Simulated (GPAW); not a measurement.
## FeS2 (Marcasite): G0W0 with GPAW, start to end

The structure is orthorhombic, space group Pnnm (No. 58). Conventional cell: a = 4.440 Å, b = 5.390 Å, c = 3.370 Å, α = 90.00°, β = 90.00°, γ = 90.00°. Fe has 6 S at 2.21 to 2.24 Å nearest. Nearest to S lie 3 Fe at 2.21 to 2.24 Å and 1 S at 2.25 Å. Farther neighbours and most contacts between anions are not listed.

```
method                               : DFT, LDA, plane waves, PAW (and 1 further level or step)
program                              : GPAW 26.7.0
settings of one run                  : cutoff 600 eV, GPAW PAW setups 1.2.1 data release, 4×4×4 k-mesh, nbands 380
cost                                 : 4 runs, 4.3 min in all on 8 MPI ranks of AMD EPYC 7B13 (Zen 3), shared host (the runs of this entry)
notes                                : The database entry behind the starting cell differs from later determinations by our own check (an axis about 0.6 % short against later determinations). This run has no spin polarisation, although Fe can carry a moment. The cell and positions come from the Crystallography Open Database and are kept as given unless a step says otherwise. Bands and cutoff are finite, so the gap is not at the basis limit. The miss can reach some tenths of an eV and take either sign; the mesh is an error of its own. The 4×4×4 mesh is coarse for this cell, which bears on the long-range parts of exchange and screening. The runs have no spin polarisation. For a closed low-spin shell that is the natural state; where a d or f shell is open it is a constraint, and the gap is then not the crystal’s own.
LDA gap                              : 0.71 eV, indirect
G0W0 gap on the mesh                 : 1.23 eV
G0W0 gap over the zone (rigid shift) : 1.18 eV
GW settings                          : 4×4×4 mesh, 172 bands, screening to 96 eV, Godby-Needs plasmon pole
known limits                         : not at the basis limit; no spin polarisation; d states lean on the start; coarse k mesh
```

G0W0 moves the gap on the mesh from 0.76 eV to 1.23 eV (+0.47 eV), with Z of 0.71 and 0.79 at the edges. The mesh misses the band edges by 0.05 eV in all; a rigid shift gives 1.18 eV for the zone.

[Paths, hosts, dates, memory and timing lines, banners, echoed tables and standing remarks are left out of the program output.]

[Logs are printed without paths, hosts, clocks, repeated set-up lines and the standing remarks that a program may print on its own settings, such as how far it seeks lower states.]

[Runs of the session that timed out or met a known fault of the program may be left out.]

[Hosts, paths, dates, database ids (printed as entryN), source tags and the programs' standing remarks are cut or masked in the printed files.]
